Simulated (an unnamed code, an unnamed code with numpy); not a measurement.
# SnO2: deformation potentials from strained cells, part 2 of 2

Aim: how do the band edges of SnO2 move and split under small strains? The cell was relaxed beforehand at this level; its volume lies 3.7 % under that of the starting entry.

unnamed code; DFT PBEsol, scalar-relativistic, plane waves, PAW; PAW set soft_1.

So far. Step 5 (Strained cell: uniform, -0.5 %): The pressure is 3.27 GPa.

## Step 8: Strained cell: shear along [111], +0.5 %

A shear along [111] gives the trigonal potential and C44. The ions follow it, since the sublattices can shift against each other.

The cell differs from the one that the last finished run ended in (c 5.086 → 5.112 Å, α 90.0 → 89.4°, β 90.0 → 89.4°, γ 90.0 → 89.4°).

Input file input.yaml:

```yaml
crystal:
  lattice:
    - [5.1113836226, 0.0255569181, 0.0255569181]
    - [0.0255569181, 5.1113836226, 0.0255569181]
    - [0.0255569181, 0.0255569181, 5.1113836226]
  atoms:
    - { symbol: Sn, position: [0.0, 0.5, 0.5] }
    - { symbol: Sn, position: [0.5, 0.5, 0.0] }
    - { symbol: Sn, position: [0.5, 0.0, 0.5] }
    - { symbol: Sn, position: [0.0, 0.0, 0.0] }
    - { symbol: O, position: [0.3392841861, 0.1607158139, 0.8392841861] }
    - { symbol: O, position: [0.1607158139, 0.8392841861, 0.3392841861] }
    - { symbol: O, position: [0.8392841861, 0.3392841861, 0.1607158139] }
    - { symbol: O, position: [0.6607158139, 0.6607158139, 0.6607158139] }
    - { symbol: O, position: [0.3392841861, 0.3392841861, 0.3392841861] }
    - { symbol: O, position: [0.1607158139, 0.6607158139, 0.8392841861] }
    - { symbol: O, position: [0.8392841861, 0.1607158139, 0.6607158139] }
    - { symbol: O, position: [0.6607158139, 0.8392841861, 0.1607158139] }
kpoints:
  mp_grid: { grid: [4, 4, 4] }
hamiltonian:
  xc: pbesol
  pseudopotentials: { kind: paw, paw: { folder: soft_1 }, xc_functional: pbe }
scf:
  occupations: { method: gaussian, width: 0.01 }
  n_extra_bands: 11
output:
  forces: true
  stress: true
  eigenvalues: true
  eigenstates:
    kpoints:
      - [0.0, 0.0, 0.0]
      - [0.0, -0.131018741, -0.393480822]
      - [0.0, -0.131018741, 0.393480822]
      - [-0.393480822, 0.0, -0.131018741]
      - [0.393480822, 0.0, -0.131018741]
      - [-0.131018741, -0.393480822, 0.0]
      - [-0.131018741, 0.393480822, 0.0]
  write_potential: true
  volumetric_format: npy
basis:
  ecutwfc: 600.0
relax:
  adjacent_minimum: "off"
  f_tol: 0.002
  max_steps: 30
```

Run with:

```bash
$ dft run input.yaml --threads 8 --pin off --max-ram 16384MiB --backend cpu --events-out ev --progress --plain --runs-dir out
```

Numbers of over 12 decimals in the logs are rounded to 6 here.

Output:

```text
[...]
Crystal: 12 atoms, lattice volume = 133.531 Å³
Basis set: ecut = 600 eV, 4433 PW (Γ), exchange–correlation on 90×90×90 points (8 copies of the dense FFT grid, shifted against one another)
Bands: 63, of which v1, the nominal top of the filled ones, is band 52 counted from 1 (51 counted from 0)
Symmetry: 6 space group operations
[...]
- { symbol: O, position: [0.339123, 0.161567, 0.839642] }
    - { symbol: O, position: [0.161567, 0.839642, 0.339123] }
    - { symbol: O, position: [0.839642, 0.339123, 0.161567] }
    - { symbol: O, position: [0.660127, 0.660127, 0.660127] }
    - { symbol: O, position: [0.339873, 0.339873, 0.339873] }
    - { symbol: O, position: [0.160358, 0.660877, 0.838433] }
    - { symbol: O, position: [0.838433, 0.160358, 0.660877] }
    - { symbol: O, position: [0.660877, 0.838433, 0.160358] }
[key lines of the parts left out:]
SCF converged after 6 iterations
Free energy (F): -28285.506065 eV
Fermi energy:    10.985898 eV
P = ⅓ Tr σ = 0.0138 GPa (0.138 kbar)
```

Wall time 13 s (8 threads of Arm Neoverse V1, shared host); peak memory 0.95 GiB; 93 s of CPU time.

From the run's Fermi level; bands 1 to 52 are filled. Levels at the listed points:

```
     k1       k2       k3  band 50 (eV)  band 51 (eV)  band 52 (eV)  band 53 (eV)  band 54 (eV)  band 55 (eV)
      0        0        0       -0.5591       -0.4804       -0.4804        0.4217          5.61          5.61
      0   -0.131  -0.3935       -0.7826       -0.4662       -0.4066         2.971         4.227         4.584
      0   -0.131   0.3935       -0.7798       -0.4591       -0.4172         2.974         4.233         4.616
-0.3935        0   -0.131       -0.7826       -0.4662       -0.4066         2.971         4.227         4.584
 0.3935        0   -0.131       -0.7798       -0.4591       -0.4172         2.974         4.233         4.616
 -0.131  -0.3935        0       -0.7826       -0.4662       -0.4066         2.971         4.227         4.584
 -0.131   0.3935        0       -0.7798       -0.4591       -0.4172         2.974         4.233         4.616
```

## Step 9: Strained cell: shear along [111], -0.5 %

The opposite sign, so that central differences cancel the even orders.

The cell differs from the one that the last finished run ended in (α 89.4 → 90.6°, β 89.4 → 90.6°, γ 89.4 → 90.6°).

Edit input.yaml of step 8 so:

```diff
@@ -2,5 +2,5 @@
   lattice:
-    - [5.1113836226, 0.0255569181, 0.0255569181]
-    - [0.0255569181, 5.1113836226, 0.0255569181]
-    - [0.0255569181, 0.0255569181, 5.1113836226]
+    - [5.1113836226, -0.0255569181, -0.0255569181]
+    - [-0.0255569181, 5.1113836226, -0.0255569181]
+    - [-0.0255569181, -0.0255569181, 5.1113836226]
   atoms:
```

Output:

```text
[...]
Crystal: 12 atoms, lattice volume = 133.531 Å³
Basis set: ecut = 600 eV, 4433 PW (Γ), exchange–correlation on 90×90×90 points (8 copies of the dense FFT grid, shifted against one another)
Bands: 63, of which v1, the nominal top of the filled ones, is band 52 counted from 1 (51 counted from 0)
Symmetry: 6 space group operations
[...]
- { symbol: O, position: [0.339450, 0.159749, 0.838817] }
    - { symbol: O, position: [0.159749, 0.838817, 0.339450] }
    - { symbol: O, position: [0.838817, 0.339450, 0.159749] }
    - { symbol: O, position: [0.661451, 0.661451, 0.661451] }
    - { symbol: O, position: [0.338549, 0.338549, 0.338549] }
    - { symbol: O, position: [0.161183, 0.660550, 0.840251] }
    - { symbol: O, position: [0.840251, 0.161183, 0.660550] }
    - { symbol: O, position: [0.660550, 0.840251, 0.161183] }
[key lines of the parts left out:]
SCF converged after 6 iterations
Free energy (F): -28285.506299 eV
Fermi energy:    10.986822 eV
P = ⅓ Tr σ = 0.0118 GPa (0.118 kbar)
```

Elapsed: 13 s, on 8 threads; peak memory 0.95 GiB; 93 s of CPU time.

From the run's Fermi level; bands 1 to 52 are filled. Levels at the listed points:

| k1 | k2 | k3 | band 50 (eV) | band 51 (eV) | band 52 (eV) | band 53 (eV) | band 54 (eV) | band 55 (eV) |
| --- | --- | --- | --- | --- | --- | --- | --- | --- |
| 0 | 0 | 0 | -0.532 | -0.532 | -0.4589 | 0.4206 | 5.586 | 5.654 |
| 0 | -0.131 | -0.3935 | -0.7802 | -0.4599 | -0.4185 | 2.973 | 4.233 | 4.614 |
| 0 | -0.131 | 0.3935 | -0.7855 | -0.4701 | -0.4056 | 2.97 | 4.225 | 4.585 |
| -0.3935 | 0 | -0.131 | -0.7802 | -0.4599 | -0.4185 | 2.973 | 4.233 | 4.614 |
| 0.3935 | 0 | -0.131 | -0.7855 | -0.4701 | -0.4056 | 2.97 | 4.225 | 4.585 |
| -0.131 | -0.3935 | 0 | -0.7802 | -0.4599 | -0.4185 | 2.973 | 4.233 | 4.614 |
| -0.131 | 0.3935 | 0 | -0.7855 | -0.4701 | -0.4056 | 2.97 | 4.225 | 4.585 |

## Step 10: Deformation potentials

Levels of different cells share no zero. Differences between bands need none; single edges are taken against the potential at the nuclei.

This step: DFT PBEsol, scalar-relativistic, plane waves, PAW; PAW set soft_1 (unnamed code with numpy post-processing).

This step gave:

| Quantity | Value |
| --- | --- |
| bulk modulus | 212.2 GPa |
| conduction volume potential | -8.513 eV, from the electrostatic potential at the nuclei |
| valence volume potential | 1.566 eV, from the electrostatic potential at the nuclei |
| C11 | 343.9 GPa |
| C12 | 145.3 GPa |
| C44 | 109.7 GPa |
| effective acoustic potentials | 8.51 eV, electrons, as the scattering model takes them: the volume part, with a shear part where a uniaxial potential or b and d were obtained; below cubic symmetry the r.m.s. over the strain directions that were run, each counted once |
| volume deformation potential of the gap | -10.08 eV, dE_gap/dlnV |
| pressure coefficient of the gap | 47.5 meV/GPa |

Central differences at +-0.005; hydro per unit volume strain; trig: xy = yz = xz; mean over a degenerate set; potential at the nuclei: smooth potential under a Gaussian of 0.2 Å, mean over atoms; neither reference gives absolute potentials. Deformation, by row:

```
strain        band          point  kx (Å⁻¹)  ky (Å⁻¹)  kz (Å⁻¹)  dE/d(strain), from the electrostatic potential at the nuclei (eV)  the same from the deepest semicore band (eV)  lowest branch less the mean (eV)  highest branch less the mean (eV)
 hydro  conduction              Γ         0         0         0                                                             -8.513                                             -                                 -                                  -
 hydro     valence  (0,0.13,0.39)         0    -0.161    -0.484                                                              1.566                                             -                                 -                                  -
    zz  conduction              Γ         0         0         0                                                             -8.531                                             -                                 -                                  -
    zz     valence  (0,0.13,0.39)         0    -0.161    -0.484                                                              3.034                                             -                                 -                                  -
    zz     valence  (0,0.13,0.39)    -0.484         0    -0.161                                                              0.215                                             -                                 -                                  -
    zz     valence  (0,0.13,0.39)    -0.161    -0.484         0                                                              1.346                                             -                                 -                                  -
  trig  conduction              Γ         0         0         0                                                              0.012                                             -                                 -                                  -
  trig     valence  (0,0.13,0.39)         0    -0.161    -0.484                                                              1.096                                             -                                 -                                  -
  trig     valence  (0,0.13,0.39)         0    -0.161     0.484                                                              -1.25                                             -                                 -                                  -
```

One per cent more volume, by uniform scaling, moves the gap of 0.84 eV by -101 meV.

## Step 11: Results

```json
{
  "bulk modulus": "212.2 GPa",
  "conduction volume potential": "-8.513 eV, from the electrostatic potential at the nuclei",
  "valence volume potential": "1.566 eV, from the electrostatic potential at the nuclei",
  "C11": "343.9 GPa",
  "C12": "145.3 GPa",
  "C44": "109.7 GPa",
  "effective acoustic potentials": "8.51 eV, electrons, as the scattering model takes them: the volume part, with a shear part where a uniaxial potential or b and d were obtained; below cubic symmetry the r.m.s. over the strain directions that were run, each counted once",
  "volume deformation potential of the gap": "-10.08 eV, dE_gap/dlnV",
  "pressure coefficient of the gap": "47.5 meV/GPa"
}
```

The gap changes by -10.08 eV per unit of uniform volume strain, and by 48 meV per GPa of hydrostatic pressure. Uniform shrinking of the cell opens the gap. Differences between bands need no reference. Shifts of a single edge depend on the reference, and the one used here is not absolute. Spin–orbit coupling is left out, which can shift and split bands of the heavier elements. The PAW files were made for PBE, whichever functional acts on the valence electrons.

[Launcher and loader lines and one remark on files are left out of these logs.]

[Logs are printed without paths, hosts, clocks, repeated set-up lines and the standing remarks that a program may print on its own settings, such as how far it seeks lower states.]

[Hosts, paths, dates, database ids (printed as entryN), source tags and the programs' standing remarks are cut or masked in the printed files.]
